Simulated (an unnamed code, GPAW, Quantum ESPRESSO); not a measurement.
# Bands by layer and vacuum level of monolayer T-PtSe2, part 4 of 9

How far below the vacuum do the levels of monolayer T-PtSe2 lie, and where along the normal do they sit?

From the literature, measured:
- Band energy, valence band maximum of the first layer, energy below the Fermi level: 1.47 eV (scanning tunnelling spectroscopy; MBE-grown first layer on HOPG; 77 K; Relative to the Fermi level, which depends on substrate and doping; not an intrinsic band energy). “Precise Layer-Dependent Electronic Structure of MBE-Grown PtSe2”, 2021, arxiv:2105.03334.
- Work function, average local work function of 1H domains: 4.82 eV (STM I(z) spectroscopy; 1H domains in patterned 1H/1T monolayer on Pt(111); Local work function from STM I(z) spectra, averaged over small 1H domains in a patterned, Se-deficient 1H/1T film on Pt(111); free-standing 1H unstable.). “Intrinsically patterned two-dimensional materials for selective adsorption of molecules and nanoclusters”, 2020, arxiv:2004.02433.
- Band energy, conduction band minimum above the Fermi level, 1 ML: 0.24 eV (scanning tunnelling spectroscopy; MBE-grown monolayer islands on bilayer graphene; relative to Fermi level, set by substrate work function and charge transfer from graphene; average over islands). “Atomic-layer controlled THz Spintronic emission from Epitaxially grown Two dimensional PtSe2/ferromagnet heterostructures”, 2023, arxiv:2305.06895.

unnamed code, Quantum ESPRESSO 7.5 and GPAW 26.7.0; DFT, PBEsol, plane-wave PAW, default files, scalar-relativistic (the session's first sound run).

So far, gap on the k-mesh (eV): step 3 (relaxation, PBEsol) 1.68; step 4 (bands by layer, PBEsol) 1.40; step 5 (with spin–orbit coupling, PBEsol spin-orbit) 1.26.

## Step 6: With LDA

This step: DFT, LDA, plane-wave PAW, default files, scalar-relativistic (unnamed code).

The run is repeated with LDA on the same cell, to see how much the levels hang on the functional.

input.yaml reads:

```yaml
crystal:
  lattice:
    - [3.7240000002, 0.0, 0.0]
    - [-1.8620000001, 3.2250786038, 0.0]
    - [0.0, 0.0, 17.531]
  atoms:
    - { symbol: Se, position: [0.3333333333, 0.6666666667, 0.5728583409] }
    - { symbol: Pt, position: [0.0, 0.0, 0.5] }
    - { symbol: Se, position: [0.6666666667, 0.3333333333, 0.4271416591] }
kpoints:
  mp_grid: { grid: [12, 12, 1] }
scf:
  occupations: { method: fermi_dirac, width: 0.02 }
  n_extra_bands: 8
hamiltonian:
  xc: lda
  pseudopotentials: { kind: paw }
output:
  forces: true
  write_potential: true
  volumetric_format: []
  eigenstates:
    kpoints:
      - [0.33333333, 0.33333333, 0.0]
      - [0.31666667, 0.31666667, 0.0]
      - [0.3, 0.3, 0.0]
      - [0.28333333, 0.28333333, 0.0]
      - [0.26666667, 0.26666667, 0.0]
      - [0.25, 0.25, 0.0]
      # [... 40 more points ...]
      - [0.36666667, 0.26666667, 0.0]
      - [0.35, 0.3, 0.0]
    e_range: [-8.0, 6.0]
    unfold:
      supercell_matrix: [[1, 0, 0], [0, 1, 0], [0, 0, 1]]
      layers:
        axis: 3
        edges: [0.198974, 0.398621, 0.465775, 0.534225, 0.601379, 0.801026]
```

Run with:

```
> dft run input.yaml --threads 4 --pin off --max-ram 12288MiB --backend cpu --events-out ev --progress --plain --runs-dir out
```

Numbers of over 12 decimals in the logs are rounded to 6 here.

The program printed:

```text
[...]
Crystal: 3 atoms, lattice volume = 210.551 Å³
Basis set: ecut = 420 eV, 4127 PW (Γ)
Bands: 33, of which v1, the nominal top of the filled ones, is band 25 counted from 1 (24 counted from 0)
Symmetry: 12 space group operations
[...]
k-points: 19 of 144
[...]
SCF iter   1: F=—  HF=-23012.483953 eV  |F-HF|=—  |Δ(HF+E_count)|=         —  Δρ=2.86e-3  dr2=8.38e-3  ethr=1.77e-3  ⟨swp⟩=8.4  Hψ=2997  notcnv=0  defer=3
[...]
SCF iter   7: F=-23012.481079 eV  HF=-23012.481079 eV  |F-HF|=5.15e-9  |Δ(HF+E_count)|=   6.83e-8  Δρ=2.19e-6  dr2=1.17e-8  ethr=2.00e-10  ⟨swp⟩=18.4  Hψ=4624  notcnv=0
SCF 1 converged in 7 iterations: F = -23012.481079 eV  dr2 = 1.17e-8
[...]
SCF converged after 7 iterations
Free energy (F): -23012.481079 eV
[...]
Internal energy: -23012.481079 eV  (E = F + TS)
E sigma→0 (E₀):  -23012.481079 eV
Fermi energy:    -0.102345 eV
[...]
--- Forces (eV/Å), atoms counted from 1 ---
  atom   1  Se     0.00000000     0.00000000    -0.19259079
  atom   2  Pt     0.00000000     0.00000000     0.00000000
  atom   3  Se     0.00000000    -0.00000000     0.19259079
  max |Σ_I F_I| component: 8.10e-18 eV/Å
--- Band table (eV; the first three rows and the last of 19) ---
  k-point 0: bands = [... 21 lower, -1.9646, -1.3932, -0.8343, -0.8343, 2.2654, 2.2654, 3.7422, 4.4795, ... 4 higher]
  k-point 1: bands = [... 21 lower, -2.2466, -1.2514, -0.8587, -0.8318, 1.7374, 2.1440, 4.0336, 4.7637, ... 4 higher]
  k-point 2: bands = [... 21 lower, -2.7454, -1.0033, -0.9244, -0.9102, 0.8601, 1.9288, 4.6445, 5.1018, ... 4 higher]
  k-point 18: bands = [... 21 lower, -3.3865, -3.0386, -1.7721, -1.7721, 1.0309, 1.0309, 5.4123, 7.4023, ... 4 higher]
```

It took 6.7 s on 4 threads of Intel Xeon at 2.70GHz, shared host; peak memory 0.56 GiB.

This step gave:

* free energy: -23012.4811 eV
* Fermi energy: -0.1023 eV
* gap on the k-mesh: 1.354 eV
* ionisation potential, upper face: 5.923 eV
* upper vacuum level less the lowest empty level (Kohn–Sham affinity): 4.603 eV
* ionisation potential, lower face: 5.923 eV
* gap on the path: 1.32 eV

A(k,E), total over k along the path and E. Zero: valence-band maximum.

Ten even steps from '0' (0.04 eV⁻¹) to '9' (3.73 eV⁻¹), each cell a mean:
```
000000000232323310232111231000
000000000013331000001222100000
000000000000000000000000000000
000000000002321000000000000000
000000000245454332233344410000
223332233330002211112333355422
543334543200000131232000001345
000000000000000012100000000000
000000000011111110000000000000
000123358877777886310000000000
233212563344444335753100001222
543246300013432000244433466555
112541001331012321013556521111
555433332100000123334689976655
321110011356665422233432342233
665433456421112453222221235666
123455421000000013433356665321
134444443111011124555533222432
764457777888888887643221223357
333321111222322211123200011333
000000000000000000000233332100
000000000000000000000000000000
```
Columns: k along the path (Å⁻¹) from 0 to 2.66; rows upwards: E (eV) from -7.02 to 5.28.

Peaks of A(k,E) at the labelled points: for each region the eleven nearest the zero at most, each over 6 % of that point's highest, and the highest may be left out; weight and spread sum the levels within three half widths or 0.3 eV, so near peaks share levels. Peaks of the spectral function, the first 40 of 68 rows:

```tsv
point	weight on	E (eV)	A (1/eV)	weight near the peak	rms spread of levels (eV)
K	total	-5.42	2.663	3	0.197
K	total	-5.02	4.551	3	0.197
K	total	-3.5	4.403	2	0
K	total	-2.6	2.638	2	0.174
K	total	-2.26	2.602	2	0.174
K	total	-0.98	4.309	2	0
K	total	1.82	4.262	2	0
K	top	-5.42	0.11	0.111	0.203
K	top	-5.02	0.161	0.111	0.203
K	top	-3.5	0.403	0.187	0
K	top	-2.26	0.218	0.102	0.084
K	top	-0.98	0.376	0.175	0
K	top	1.82	0.526	0.248	0
K	middle	-5.42	0.765	1.028	0.181
K	middle	-5.02	1.732	1.028	0.181
K	middle	-3.5	2.702	1.242	0
K	middle	-2.6	1.456	0.698	0.105
K	middle	-0.98	2.409	1.126	0
K	middle	1.82	1.565	0.733	0
Γ	total	-5.28	5.324	3	0.076
Γ	total	-2.92	4.306	2	0
Γ	total	-1.18	2.383	1	0
Γ	total	-0.6	2.576	1	0
Γ	total	-0.06	4.449	2	0
Γ	total	3.04	4.297	2	0
Γ	total	4.52	2.311	1	0
Γ	total	5.26	2.512	1	0
Γ	top	-5.14	0.31	0.157	0.056
Γ	top	-1.18	0.265	0.107	0
Γ	top	-0.62	0.523	0.23	0
Γ	top	-0.06	0.341	0.142	0
Γ	top	3.04	0.364	0.166	0
Γ	top	4.52	0.66	0.298	0
Γ	top	5.26	0.424	0.156	0
Γ	middle	-5.28	3.138	1.71	0.071
Γ	middle	-2.92	2.962	1.386	0
Γ	middle	-1.18	0.663	0.279	0
Γ	middle	-0.62	0.615	0.249	0
Γ	middle	-0.06	0.514	0.214	0
Γ	middle	3.04	1.363	0.639	0
```

From the valence-band maximum. The planar mean, electrostatic potential by z:

z (Å), planar mean, electrostatic potential (eV) and a bar from the least value:
```
      0.0        5.9 ##############################
      0.5        5.9 ##############################
      1.0        5.9 ##############################
      1.5        5.9 ##############################
      2.0        5.9 ##############################
      2.5        5.9 ##############################
      3.0        5.9 ##############################
      3.5        5.9 ##############################
      4.0        5.9 ##############################
      4.5        5.9 ##############################
      5.0        5.9 ##############################
      5.5        5.8 ##############################
      6.0        5.4 #############################
      6.5        3.4 ##########################
      7.0       -1.2 ##################
      7.5       -2.9 ###############
      8.0       -6.5 #########
      8.5      -11.3 
      9.0      -11.5 
      9.5       -6.8 ########
     10.0       -3.0 ###############
     10.5       -1.4 #################
     11.0        3.2 #########################
     11.5        5.3 #############################
     12.0        5.8 ##############################
     12.5        5.9 ##############################
     13.0        5.9 ##############################
     13.5        5.9 ##############################
     14.0        5.9 ##############################
     14.5        5.9 ##############################
     15.0        5.9 ##############################
     15.5        5.9 ##############################
     16.0        5.9 ##############################
     16.5        5.9 ##############################
     17.0        5.9 ##############################
```

Levels are drawn here with a half width of 0.15 eV, so heights of A(k,E) don't compare between steps with other widths.

The two runs compared:

```tsv
quantity	this run	base run	difference
ionisation potential, upper face (eV)	5.9233	5.7251	0.198
upper vacuum level less the lowest empty level (Kohn–Sham affinity) (eV)	4.6033	4.3621	0.241
gap on the path (eV)	1.32	1.363	-0.0430
gap on the k-mesh (eV)	1.3538	1.4024	-0.0486
```

One result that differs is the upper vacuum level less the lowest empty level (Kohn–Sham affinity), 4.60 eV against 4.36 eV.

[end of part 4 of 9]

[Logs are printed without paths, hosts, clocks, repeated set-up lines and the standing remarks that a program may print on its own settings, such as how far it seeks lower states.]

[Hosts, paths, dates, database ids (printed as entryN), source tags and the programs' standing remarks are cut or masked in the printed files.]

[Maps of the electrostatic potential energy from the unnamed code leave out the sawtooth potential of an applied field or a dipole correction, so their vacuum need not be flat; work functions include it.]
